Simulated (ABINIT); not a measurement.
**Quasiparticle gap of WO3 (Pm-3m) in ABINIT**

How does a plane-wave GW calculation on WO3 (Pm-3m) run from the first input to the gap?

Main program and level: ABINIT 10.8.3; LDA and many-body steps on it, plane waves.

**1. Set-up**

Symmetry: Pm-3m, No. 221, cubic system. The conventional cell has a = 3.806 Å, b = 3.806 Å, c = 3.806 Å, α = 90.00°, β = 90.00°, γ = 90.00°. Nearest to W lie 6 O at 1.90 Å. Nearest to O lie 2 W at 1.90 Å. Farther neighbours and most contacts between anions are not listed.

Structure file:

```cif
data_structure
_symmetry_space_group_name_H-M 'P 1'
_symmetry_Int_Tables_number 1
_cell_length_a 3.8062
_cell_length_b 3.8062
_cell_length_c 3.8062
_cell_angle_alpha 90.000
_cell_angle_beta 90.000
_cell_angle_gamma 90.000
_cell_volume 55.14
loop_
_atom_site_label
_atom_site_type_symbol
_atom_site_fract_x
_atom_site_fract_y
_atom_site_fract_z
_atom_site_occupancy
W1 W 0.00000 0.00000 0.00000 1
O2 O 0.00000 0.00000 0.50000 1
O3 O 0.00000 0.50000 0.00000 1
O4 O 0.50000 0.00000 0.00000 1
```

The cell and positions are those that the Materials Project relaxed with its own functionals (PBE, PBE+U or r2SCAN), kept fixed. Spin-orbit coupling is left out unless a step names it.

**2. Ground state**

This step: ABINIT 10.8.3; DFT, LDA, plane waves, norm-conserving pseudopotentials.

The ground-state density comes first.

run.abi reads:

```
acell 3*1.0 Angstrom
rprim 
  3.806204750000 0.000000000000 0.000000000000
  0.000000000000 3.806204750000 0.000000000000
  0.000000000000 0.000000000000 3.806204750000
ntypat 2
znucl 74 8
natom 4
typat 1 2 2 2
xred 
  0.000000000000 0.000000000000 0.000000000000
  0.000000000000 0.000000000000 0.500000000000
  0.000000000000 0.500000000000 0.000000000000
  0.500000000000 0.000000000000 0.000000000000
pp_dirpath "pseudos"
pseudos "W.upf, O.upf"
ecut 36
ngkpt 6 6 6
nshiftk 1
shiftk 0 0 0
kptopt 1
chksymbreak 0
nband 22
occopt 1
tolvrs 1e-10
nstep 60
prtwf 0
optforces 0
optstress 0
indata_prefix "in"
outdata_prefix "out"
tmpdata_prefix "tmp"
```

The run is started by

```sh
> OMP_NUM_THREADS=1 mpirun -n 8 abinit run.abi > log
```

Numbers of over 12 decimals in the logs are rounded to 6 here.

The program printed:

```text
.Version 10.8.3 of ABINIT. v10.8.2 released Aug 2026.

 Symmetries : space group Pm -3 m (#221); Bravais cP (primitive cubic)
================================================================================
 Values of the parameters that define the memory need of the present run
     intxc =       0    ionmov =       0      iscf =       7    lmnmax =       8
     lnmax =       8     mgfft =      40  mpssoang =       4    mqgrid =    3001
     natom =       4  nloc_mem =       1    nspden =       1   nspinor =       1
    nsppol =       1      nsym =      48    n1xccc =    2501    ntypat =       2
    occopt =       1   xclevel =       1
-    mband =          22        mffmem =           1         mkmem =           3
       mpw =        3872          nfft =       64000          nkpt =          20
================================================================================
  Rough estimation (10% accuracy) of disk space for files :
================================================================================

--------------------------------------------------------------------------------
------------- Echo of variables that govern the present computation ------------
--------------------------------------------------------------------------------
 -outvars: echo values of preprocessed input variables --------
            acell      1.8897261259E+00  1.8897261259E+00  1.8897261259E+00 Bohr

      chksymbreak           0
             ecut      3.60000000E+01 Hartree
-          fftalg         312

              ixc       -1012
              kpt      0.00000000E+00  0.00000000E+00  0.00000000E+00
                       1.66666667E-01  0.00000000E+00  0.00000000E+00
                       3.33333333E-01  0.00000000E+00  0.00000000E+00
                       5.00000000E-01  0.00000000E+00  0.00000000E+00
                       1.66666667E-01  1.66666667E-01  0.00000000E+00
                       3.33333333E-01  1.66666667E-01  0.00000000E+00
                       5.00000000E-01  1.66666667E-01  0.00000000E+00
                       3.33333333E-01  3.33333333E-01  0.00000000E+00
                       5.00000000E-01  3.33333333E-01  0.00000000E+00
   [... 9 further rows ...]
                       5.00000000E-01  5.00000000E-01  3.33333333E-01
                       5.00000000E-01  5.00000000E-01  5.00000000E-01
         kptrlatt        6    0    0      0    6    0      0    0    6
          kptrlen      4.31561073E+01
P           mkmem           3
            natom           4
            nband          22
            ngfft          40      40      40
             nkpt          20
            nstep          60
             nsym          48
           ntypat           2
              occ      2.000000  2.000000  2.000000  2.000000  2.000000  2.000000
                       2.000000  2.000000  2.000000  2.000000  2.000000  2.000000
                       2.000000  2.000000  2.000000  2.000000  0.000000  0.000000
                       0.000000  0.000000  0.000000  0.000000
        optforces           0
        optstress           0
            prtwf           0
            rprim      3.8062047500E+00  0.0000000000E+00  0.0000000000E+00
[...]
spgroup         221

           tolvrs      1.00000000E-10

             xred      0.0000000000E+00  0.0000000000E+00  0.0000000000E+00
[...]
znucl       74.00000    8.00000

================================================================================

 chkinp: Checking input parameters for consistency.

================================================================================
== DATASET  1 ==================================================================
-   mpi_nproc: 8, omp_nthreads: 1 (-1 if OMP is not activated)

--- !DatasetInfo
iteration_state: {dtset: 1, }
dimensions: {natom: 4, nkpt: 20, mband: 22, nsppol: 1, nspinor: 1, nspden: 1, mpw: 3872, }
cutoff_energies: {ecut:  36.0, pawecutdg:  -1.0, }
electrons: {nelect:   3.20000000E+01, charge:   0.00000000E+00, occopt:   1.00000000E+00, tsmear:   1.00000000E-02, }

 Real(R)+Recip(G) space primitive vectors, cartesian coordinates (Bohr,Bohr^-1):
 R(1)=  7.1926846  0.0000000  0.0000000  G(1)=  0.1390301  0.0000000  0.0000000
 R(2)=  0.0000000  7.1926846  0.0000000  G(2)=  0.0000000  0.1390301  0.0000000
 R(3)=  0.0000000  0.0000000  7.1926846  G(3)=  0.0000000  0.0000000  0.1390301
 Unit cell volume ucvol=  3.7211146E+02 bohr^3
 Angles (23,13,12)=  9.00000000E+01  9.00000000E+01  9.00000000E+01 degrees

 getcut: wavevector=  0.0000  0.0000  0.0000  ngfft=  40  40  40
         ecut(hartree)=     36.000   => boxcut(ratio)=   2.05898

--- Pseudopotential description ------------------------------------------------
- W Generated using ONCVPSP code by D. R. Hamann
- 74.00000  14.00000  180309                  znucl, zion, pspdat
12 -1012 3 -1 1380                            pspcod,pspxc,lmax,lloc,mmax
     nproj     2     2     2     2
  pspatm : epsatm=   11.27607432
         --- l  ekb(1:nproj) -->
[...]
pspatm: atomic psp has been read  and splines computed

- O Generated using ONCVPSP code by D. R. Hamann
-  8.00000   6.00000  201201                  znucl, zion, pspdat
12 -1012 2 -1 926                             pspcod,pspxc,lmax,lloc,mmax
     nproj     2     2     1     0
  pspatm : epsatm=    6.27558587
         --- l  ekb(1:nproj) -->
[...]
2   -1.033686
 pspatm: atomic psp has been read  and splines computed

   9.63290622E+02                                ecore*ucvol(ha*bohr**3)
--------------------------------------------------------------------------------

_setup2: Arith. and geom. avg. npw (full set) are    3838.671    3838.653

================================================================================

--- !BeginCycle
iteration_state: {dtset: 1, }
solver: {iscf: 7, nstep: 60, nline: 4, wfoptalg: 0, }
tolerances: {tolvrs: 1.00E-10, }

     iter   Etot(hartree)      deltaE(h)  residm     vres2
 ETOT  1  -124.93490588266    -1.249E+02 2.527E-01 1.438E+03
 ETOT  2  -123.23268081112     1.702E+00 9.850E-02 6.204E+03
 ETOT  3  -125.50482118032    -2.272E+00 2.964E-02 8.231E+01
 ETOT  4  -125.51650341114    -1.168E-02 1.932E-02 3.979E+01
 ETOT  5  -125.52348219160    -6.979E-03 1.538E-02 7.705E+00
 ETOT  6  -125.52591323295    -2.431E-03 1.351E-02 6.079E-02
 ETOT  7  -125.52593251018    -1.928E-05 6.008E-03 4.718E-03
 ETOT  8  -125.52593326201    -7.518E-07 3.724E-03 3.439E-04
 ETOT  9  -125.52593329774    -3.573E-08 1.684E-03 5.285E-05
 ETOT 10  -125.52593331592    -1.818E-08 7.813E-04 4.089E-07
 ETOT 11  -125.52593331600    -7.830E-11 3.293E-04 3.473E-09
 ETOT 12  -125.52593331600     7.105E-14 1.606E-04 4.256E-11

 At SCF step   12       vres2   =  4.26E-11 < tolvrs=  1.00E-10 =>converged.

--- !ResultsGS
iteration_state: {dtset: 1, }
comment   : Summary of ground state results
lattice_vectors:
- [  7.1926846,   0.0000000,   0.0000000, ]
- [  0.0000000,   7.1926846,   0.0000000, ]
- [  0.0000000,   0.0000000,   7.1926846, ]
lattice_lengths: [   7.19268,    7.19268,    7.19268, ]
lattice_angles: [ 90.000,  90.000,  90.000, ] # degrees, (23, 13, 12)
lattice_volume:   3.7211146E+02
convergence: {deltae:  7.105E-14, res2:  4.256E-11, residm:  1.606E-04, diffor:  0.000E+00, }
etotal    :  -1.25525933E+02
entropy   :   0.00000000E+00
fermie    :   1.27486584E-01
cartesian_stress_tensor: null
pressure_GPa: null
xred      :
- [  0.0000E+00,   0.0000E+00,   0.0000E+00,  W]
- [  0.0000E+00,   0.0000E+00,   5.0000E-01,  O]
- [  0.0000E+00,   5.0000E-01,   0.0000E+00,  O]
- [  5.0000E-01,   0.0000E+00,   0.0000E+00,  O]
cartesian_forces: null
force_length_stats: {min: null, max: null, mean: null, }

 Integrated electronic density in atomic spheres:
 ------------------------------------------------
 Atom  Sphere_radius  Integrated_density
[...]
4        2.00000          6.32275012
================================================================================

 ----iterations are completed or convergence reached----

 Mean square residual over all n,k,spin=   82.463E-08; max=  16.062E-05
 reduced coordinates (array xred) for    4 atoms
       0.000000000000      0.000000000000      0.000000000000
       0.000000000000      0.000000000000      0.500000000000
       0.000000000000      0.500000000000      0.000000000000
       0.500000000000      0.000000000000      0.000000000000
 rms dE/dt=  0.0000E+00; max dE/dt=  0.0000E+00; dE/dt below (all hartree)
    1       0.000000000000      0.000000000000      0.000000000000
    2       0.000000000000      0.000000000000      0.000000000000
    3       0.000000000000      0.000000000000      0.000000000000
    4       0.000000000000      0.000000000000      0.000000000000

 cartesian coordinates (angstrom) at end:
    1      0.000000     0.000000     0.000000
    2      0.000000     0.000000     1.903102
    3      0.000000     1.903102     0.000000
    4      1.903102     0.000000     0.000000
 length scales=  1.889726125908  1.889726125908  1.889726125908 bohr
              =  1.000000000000  1.000000000000  1.000000000000 angstroms
 prteigrs : about to open file out_EIG
 Fermi (or HOMO) energy (hartree) =   0.12749   Average Vxc (hartree)=  -0.38549
 Eigenvalues (hartree) for nkpt=  20  k points:
 kpt#   1, nband= 22, wtk=  0.00463, kpt=  0.0000  0.0000  0.0000 (reduced coord)
  -2.62099   -1.30486   -1.30486   -1.30486   -0.53834   -0.50744   -0.50744    0.01231
   0.01231    0.01231    0.08420    0.08420    0.08420    0.08837    0.08837    0.08837
   0.14724    0.14724    0.14724    0.33490    0.33490    0.36615
 prteigrs : prtvol=0 or 1, do not print more k-points.

--- !EnergyTerms
iteration_state     : {dtset: 1, }
comment             : Components of total free energy in Hartree
kinetic             :  5.31384104913143E+01
hartree             :  3.66852544276441E+01
xc                  : -2.86712977226158E+01
Ewald energy        : -7.20671786801672E+01
psp_core            :  2.58871529363210E+00
local_psp           : -1.21940556100706E+02
non_local_psp       :  4.74071897489861E+00
total_energy        : -1.25525933316000E+02
total_energy_eV     : -3.41573465534892E+03
band_energy         : -1.58764782768340E+01

== END DATASET(S) ==============================================================
================================================================================

 -outvars: echo values of variables after computation  --------
           etotal     -1.2552593332E+02
            nband          22
             nkpt          20
          spgroup         221
 [... the other variables as echoed above ...]

 Calculation completed.
```

Wall time 21 s (8 MPI ranks of Arm Neoverse N1, shared host); peak memory 0.56 GiB.

Numbers from this step:

* total energy: -3415.7347 eV
* gap: 0.5374 eV
* k of the valence top: 0.5, 0.5, 0.5
* k of the conduction bottom: 0, 0, 0
* least direct gap: 1.602 eV

The gap is indirect, with the least direct gap 1.06 eV higher.

(Continued in part 2 of 3.)

[Paths, hosts, dates, memory and timing lines, banners, echoed tables and standing remarks are left out of the program output.]

[Logs are printed without paths, hosts, clocks, repeated set-up lines and the standing remarks that a program may print on its own settings, such as how far it seeks lower states.]

[Runs of the session that timed out or met a known fault of the program may be left out.]

[Hosts, paths, dates, database ids (printed as entryN), source tags and the programs' standing remarks are cut or masked in the printed files.]

[G0W0 gaps are taken among the corrected bands and points alone; a level outside them can change the order at an edge.]

[Where the unnamed code stands beside ABINIT at settings called matched, ABINIT's density can come from a denser mesh and the files from another edition; pairs whose starting gaps differed by over 0.03 eV were left out, so agreement reads better than it is.]
